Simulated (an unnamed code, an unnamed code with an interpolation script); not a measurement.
**Zr3N4 (I-43d): what limits a Wannier interpolation of GW**

Wanted: errors and cost of interpolated bands of Zr3N4 (I-43d) under coarser or faulty settings.

Program: the unnamed code. Level of theory: maximally localised Wannier functions, LDA, plane waves, PAW; PAW set soft_1. Results are calculated unless marked as measured.

Most raw output is cut from this account.

## Step 1: Starting point

The structure is cubic, space group I-43d (No. 220). Conventional cell: a = 6.740 Å, b = 6.740 Å, c = 6.740 Å, α = 90.00°, β = 90.00°, γ = 90.00°. Nearest to Zr lie 8 N at 2.19 to 2.49 Å. N has 6 Zr at 2.19 to 2.49 Å nearest. Farther neighbours and most contacts between anions are not listed.

Coordinates:

```xyz
14
Lattice="-3.3700 3.3700 3.3700 3.3700 -3.3700 3.3700 3.3700 3.3700 -3.3700" Properties=species:S:1:pos:R:3 pbc="T T T"
Zr    2.5275    0.0000    1.6850
Zr    1.6850    2.5275    0.0000
Zr    0.8425    0.0000    5.0550
Zr    5.0550    0.8425    0.0000
Zr    0.0000    1.6850    2.5275
Zr    0.0000    5.0550    0.8425
N     0.4246    0.4246    0.4246
N    -1.2604    1.2604    4.6304
N    -0.4246    2.9454    0.4246
N     4.6304   -1.2604    1.2604
N     0.4246   -0.4246    2.9454
N     2.1096    2.1096    2.1096
N     2.9454    0.4246   -0.4246
N     1.2604    4.6304   -1.2604
```

The cell and positions come from the Crystallography Open Database and are kept as given unless a step says otherwise.

## Step 2: Wannier model on 8×8×8

Localised functions give a small Hamiltonian that interpolates between mesh points at no cost.

input.yaml

```yaml
crystal:
  lattice:
    - [-3.37, 3.37, 3.37]
    - [3.37, -3.37, 3.37]
    - [3.37, 3.37, -3.37]
  atoms:
    - { symbol: Zr, position: [0.25, 0.625, 0.375] }
    - { symbol: Zr, position: [0.375, 0.25, 0.625] }
    - { symbol: Zr, position: [0.75, 0.875, 0.125] }
    - { symbol: Zr, position: [0.125, 0.75, 0.875] }
    - { symbol: Zr, position: [0.625, 0.375, 0.25] }
    - { symbol: Zr, position: [0.875, 0.125, 0.75] }
    - { symbol: "N", position: [0.126, 0.126, 0.126] }
    - { symbol: "N", position: [0.874, 0.5, 0.0] }
    - { symbol: "N", position: [0.5, 0.0, 0.374] }
    - { symbol: "N", position: [0.0, 0.874, 0.5] }
    - { symbol: "N", position: [0.374, 0.5, 0.0] }
    - { symbol: "N", position: [0.626, 0.626, 0.626] }
    - { symbol: "N", position: [0.0, 0.374, 0.5] }
    - { symbol: "N", position: [0.5, 0.0, 0.874] }
kpoints:
  mp_grid: { grid: [4, 4, 4] }
hamiltonian:
  xc: lda
  pseudopotentials: { kind: paw, paw: { folder: soft_1 }, xc_functional: pbe }
scf:
  occupations: { method: fixed }
  n_extra_bands: 81
output:
  wannier:
    kmesh: [8, 8, 8]
    projections: [{ species: "N", l: p, shell: 2 }, { species: Zr, l: d, shell: 4 }]
    minimise: true
    write_hr: true
    seedname: w
    conv_tol: 1.0e-06
    max_iter: 20000
    stability_check: false
    disentanglement:
      window: [9.56, 25.58]
      frozen_window: [9.56, 19.51]
      conv_tol: 1.0e-08
```

Started as:

```sh
dft run input.yaml --threads 3 --pin off --max-ram 92160MiB --backend cuda --events-out ev --progress --plain --runs-dir out --devices 1 --max-vram 13GiB
```

It took 67 s on 1 × NVIDIA H100 80GB HBM3 (shared by 6 runs) with 3 threads of AMD EPYC 7R13 (Zen 3), shared host; peak memory 3.3 GiB.

This step gave:

```yaml
gauge_invariant_spread: 75.37 Å²
diagonal_spread: 0.006015 Å²
off_diagonal_spread: 3.417 Å²
total_spread: 78.79 Å²
least_projectability: 0.2842
localisation_steps: 47
disentanglement_steps: 93
r_m_s_interpolation_error: 4.10e-5 eV
r_m_s_error_near_the_gap: 4.32e-5 eV
```

Near the gap the model misses directly solved bands by 0.0 meV r.m.s. and by 0 meV at most in the window tested. This tests the starting bands, not the corrections carried with them.

## Step 3: Wannier model on 4×4×4

input.yaml, as its differences from that of step 2:

```diff
@@ -30,3 +30,3 @@
   wannier:
-    kmesh: [8, 8, 8]
+    kmesh: [4, 4, 4]
     projections: [{ species: "N", l: p, shell: 2 }, { species: Zr, l: d, shell: 4 }]
```

It took 69 s on 1 × NVIDIA H100 80GB HBM3 (shared by 6 runs) with 3 threads; peak memory 1.2 GiB.

This step gave:

* gauge-invariant spread: 71.26 Å²
* diagonal spread: 0.005107 Å²
* off-diagonal spread: 3.695 Å²
* total spread: 74.96 Å²
* least projectability: 0.2842
* localisation steps: 4844
* disentanglement steps: 38
* r.m.s. interpolation error: 7.29e-4 eV
* r.m.s. error near the gap: 8.34e-4 eV

Near the gap the model misses directly solved bands by 0.8 meV r.m.s. and by 3 meV at most in the window tested. This tests the starting bands, not the corrections carried with them.

Frozen up to 3.62 eV; above it the model need not follow the bands. The electronic bands at the labelled points (eV, zero at the valence-band top; v1 is the highest filled band, c1 the lowest empty one):

```
    point     v4     v3     v2     v1    c1    c2    c3    c4
        Γ  -1.25   0.00   0.00   0.00  0.62  0.62  1.44  1.44
  halfway  -1.19  -1.19  -0.50  -0.50  1.77  2.25  2.26  2.26
        H  -0.56  -0.56  -0.56  -0.56  3.37  3.37  3.37  3.37
  halfway  -1.04  -1.04  -0.77  -0.77  2.47  2.47  2.78  2.78
        N  -1.54  -1.54  -0.91  -0.91  2.22  2.22  2.29  2.29
  halfway  -1.29  -0.89  -0.53  -0.30  1.35  1.46  1.98  1.99
        Γ  -1.25   0.00   0.00   0.00  0.62  0.62  1.44  1.44
  halfway  -1.53  -1.22  -0.52  -0.52  1.62  1.62  2.15  2.15
        P  -1.72  -1.72  -1.36  -1.36  2.29  2.29  2.83  2.83
  halfway  -1.35  -1.35  -0.88  -0.88  2.36  2.46  2.46  2.64
        H  -0.56  -0.56  -0.56  -0.56  3.37  3.37  3.37  3.37
jump to P  -1.72  -1.72  -1.36  -1.36  2.29  2.29  2.83  2.83
  halfway  -1.57  -1.57  -1.05  -1.05  2.17  2.17  2.42  2.42
        N  -1.54  -1.54  -0.91  -0.91  2.22  2.22  2.29  2.29
```

The same for Kohn-Sham, solved directly:

```
point     v4     v3     v2     v1    c1    c2    c3    c4
    Γ  -1.25   0.00   0.00   0.00  0.62  0.62  1.44  1.44
    H  -0.56  -0.56  -0.56  -0.56  3.37  3.37  3.37  3.37
    N  -1.54  -1.54  -0.91  -0.91  2.22  2.22  2.29  2.29
    Γ  -1.25   0.00   0.00   0.00  0.62  0.62  1.44  1.44
    P  -1.72  -1.72  -1.36  -1.36  2.29  2.29  2.83  2.83
    H  -0.56  -0.56  -0.56  -0.56  3.37  3.37  3.37  3.37
    P  -1.72  -1.72  -1.36  -1.36  2.29  2.29  2.83  2.83
    N  -1.54  -1.54  -0.91  -0.91  2.22  2.22  2.29  2.29
```

## Step 4: A faulty Wannier input

input.yaml, as its differences from that of step 3:

```diff
@@ -38,5 +38,2 @@
     stability_check: false
-    disentanglement:
-      window: [9.56, 25.58]
-      frozen_window: [9.56, 19.51]
-      conv_tol: 1.0e-08
+    disentanglement: { window: [9.56, 25.58] }
```

The job ended after 64 s (1 × NVIDIA H100 80GB HBM3 (shared by 6 runs) with 3 threads; peak memory 1.2 GiB).

Numbers from this step:

```yaml
gauge_invariant_spread: 71.18 Å²
diagonal_spread: 0.005244 Å²
off_diagonal_spread: 3.662 Å²
total_spread: 74.84 Å²
least_projectability: 0.2842
localisation_steps: 4760
disentanglement_steps: 59
r_m_s_interpolation_error: 0.003710 eV
r_m_s_error_near_the_gap: 0.005295 eV
```

No frozen window. Electronic bands along the path, in eV, zero at the valence-band top; v1 is the highest filled band, c1 the lowest empty one:

```
    point     v4     v3     v2     v1    c1    c2    c3    c4
        Γ  -1.25   0.00   0.00   0.00  0.62  0.62  1.44  1.44
  halfway  -1.19  -1.19  -0.50  -0.50  1.77  2.25  2.26  2.26
        H  -0.56  -0.56  -0.56  -0.56  3.37  3.37  3.37  3.37
  halfway  -1.04  -1.04  -0.77  -0.77  2.47  2.47  2.78  2.78
        N  -1.54  -1.54  -0.91  -0.91  2.22  2.22  2.29  2.29
  halfway  -1.29  -0.85  -0.53  -0.30  1.35  1.46  1.98  1.99
        Γ  -1.25   0.00   0.00   0.00  0.62  0.62  1.44  1.44
  halfway  -1.53  -1.17  -0.53  -0.53  1.62  1.62  2.15  2.15
        P  -1.72  -1.72  -1.36  -1.36  2.29  2.29  2.83  2.83
  halfway  -1.35  -1.35  -0.88  -0.88  2.36  2.46  2.46  2.64
        H  -0.56  -0.56  -0.56  -0.56  3.37  3.37  3.37  3.37
jump to P  -1.72  -1.72  -1.36  -1.36  2.29  2.29  2.83  2.83
  halfway  -1.57  -1.57  -1.05  -1.05  2.17  2.17  2.42  2.42
        N  -1.54  -1.54  -0.91  -0.91  2.22  2.22  2.29  2.29
```

The same for Kohn-Sham, solved directly:

(Unchanged from step 3.)

The fault put into this input: nothing frozen.

## Step 5: G0W0: 4×4×4 mesh, 638 empty bands, screening to 150 eV, PAW set soft_1 files

Now the one-shot GW correction: screening in the RPA, then the self-energy of the levels asked for.

This step: G0W0 on LDA, plane waves, PAW; PAW set soft_1.

input.yaml, as its differences from that of step 4:

```diff
@@ -27,13 +27,6 @@
   occupations: { method: fixed }
-  n_extra_bands: 81
-output:
-  wannier:
-    kmesh: [4, 4, 4]
-    projections: [{ species: "N", l: p, shell: 2 }, { species: Zr, l: d, shell: 4 }]
-    minimise: true
-    write_hr: true
-    seedname: w
-    conv_tol: 1.0e-06
-    max_iter: 20000
-    stability_check: false
-    disentanglement: { window: [9.56, 25.58] }
+gw:
+  n_empty_bands: 638
+  ecut_chi: 150.0
+  qp_bands: [v24, c8]
+  screening: { model: contour_deformation }
```

Elapsed: 2.1 min, on 1 × NVIDIA H100 80GB HBM3 (shared by 6 runs) with 3 threads; peak memory 2 GiB.

The G0W0 gap on the mesh is 1.276 eV.

## Step 6: G0W0: 2×2×2 mesh, 638 empty bands, screening to 150 eV, PAW set soft_1 files

input.yaml, as its differences from that of step 5:

```diff
@@ -21,3 +21,3 @@
 kpoints:
-  mp_grid: { grid: [4, 4, 4] }
+  mp_grid: { grid: [2, 2, 2] }
 hamiltonian:
```

Run time: 23 s. Hardware: 1 × NVIDIA H100 80GB HBM3 (shared by 6 runs) with 3 threads; peak memory 1.4 GiB; 31 s of CPU time.

The G0W0 gap on the mesh is 1.253 eV.

## Step 7: G0W0: 4×4×4 mesh, 296 empty bands, screening to 90 eV, PAW set soft_1 files

input.yaml, as its differences from that of step 6:

```diff
@@ -21,3 +21,3 @@
 kpoints:
-  mp_grid: { grid: [2, 2, 2] }
+  mp_grid: { grid: [4, 4, 4] }
 hamiltonian:
@@ -28,4 +28,4 @@
 gw:
-  n_empty_bands: 638
-  ecut_chi: 150.0
+  n_empty_bands: 296
+  ecut_chi: 90
   qp_bands: [v24, c8]
```

Wall time 65 s (1 × NVIDIA H100 80GB HBM3 (shared by 6 runs) with 3 threads); peak memory 1.5 GiB; 1.7 min of CPU time.

The G0W0 gap on the mesh is 1.138 eV.

## Step 8: G0W0: 4×4×4 mesh, 638 empty bands, screening to 150 eV, plasmon pole, PAW set soft_1 files

input.yaml, as its differences from that of step 7:

```diff
@@ -28,5 +28,5 @@
 gw:
-  n_empty_bands: 296
-  ecut_chi: 90
+  n_empty_bands: 638
+  ecut_chi: 150.0
   qp_bands: [v24, c8]
-  screening: { model: contour_deformation }
+  screening: { model: godby_needs }
```

Wall time 3.1 min (1 × NVIDIA H100 80GB HBM3 (shared by 6 runs) with 3 threads); peak memory 4.6 GiB.

The G0W0 gap on the mesh is 1.215 eV.

## Step 9: Interpolated results

Times are wall times on 1 × NVIDIA H100 80GB HBM3 (shared by 6 runs) with 3 threads of AMD EPYC 7R13 (Zen 3), shared host, good to a factor of about two.

```
GW mesh  empty bands  cutoff (eV)            frequency  gap on mesh (eV)  gap over zone (eV)  direct gap (eV)  valence width (eV)  GW time
  4×4×4          638          150  contour deformation             1.276               1.276            1.276               6.276  2.1 min
  2×2×2          638          150  contour deformation             1.253               1.253            1.253               6.259     23 s
  4×4×4          296           90  contour deformation             1.138               1.138            1.138               6.449     65 s
  4×4×4          638          150         plasmon pole             1.215               1.215            1.215               6.599  3.1 min
```

## Step 10: Summary of results

```
4×4×4 mesh, 638 empty bands, screening to 150 eV, PAW set soft_1 files               : 1.28 eV
2×2×2 mesh, 638 empty bands, screening to 150 eV, PAW set soft_1 files               : 1.25 eV
4×4×4 mesh, 296 empty bands, screening to 90 eV, PAW set soft_1 files                : 1.14 eV
4×4×4 mesh, 638 empty bands, screening to 150 eV, plasmon pole, PAW set soft_1 files : 1.22 eV
```

**Reading.** The largest change, −0.14 eV in the gap over the zone, comes with 4×4×4 mesh, 296 empty bands, screening to 90 eV, PAW set soft_1 files. The first run is a reference, not a converged one, and where a row moves several settings no single cause can be named. Rows on another GW mesh add that mesh's corrections to the bands of the one model. Coarser Wannier mesh (4×4×4): the miss near the gap goes from under 1 (the model on 8×8×8) to under 1 meV and the total spread from 78.8 to 75.0 Å². Nothing frozen (4×4×4): the miss near the gap goes from under 1 (the model on 4×4×4) to 5 meV and the total spread from 75.0 to 74.8 Å². With 2×2×2 mesh, 638 empty bands, screening to 150 eV, PAW set soft_1 files the gap over the zone moves by −0.02 eV and that on the mesh by −0.02 eV. With 4×4×4 mesh, 296 empty bands, screening to 90 eV, PAW set soft_1 files the gap over the zone moves by −0.14 eV and that on the mesh by −0.14 eV. With 4×4×4 mesh, 638 empty bands, screening to 150 eV, plasmon pole, PAW set soft_1 files the gap over the zone moves by −0.06 eV and that on the mesh by −0.06 eV. Gaps over the zone and on the mesh differ where an edge lies off the mesh, or where a GW run starts from another density: the starting gap over the zone is 0.621 eV, on the GW meshes it is 0.621 eV. The 4×4×4 mesh is coarse for this cell (its supercell is 23 Å along the shortest edge). The RPA ε∞ on it, from the LDA start, is 12.15; such meshes misread the long-range screening, most where the gap is narrow. The many-body steps are scalar-relativistic: spin-orbit coupling is not in them.

[Paths, hosts, dates, memory and timing lines, banners, echoed tables and standing remarks are left out of the program output.]

[Logs are printed without paths, hosts, clocks, repeated set-up lines and the standing remarks that a program may print on its own settings, such as how far it seeks lower states.]

[Runs of the session that timed out or met a known fault of the program may be left out.]

[Hosts, paths, dates, database ids (printed as entryN), source tags and the programs' standing remarks are cut or masked in the printed files.]
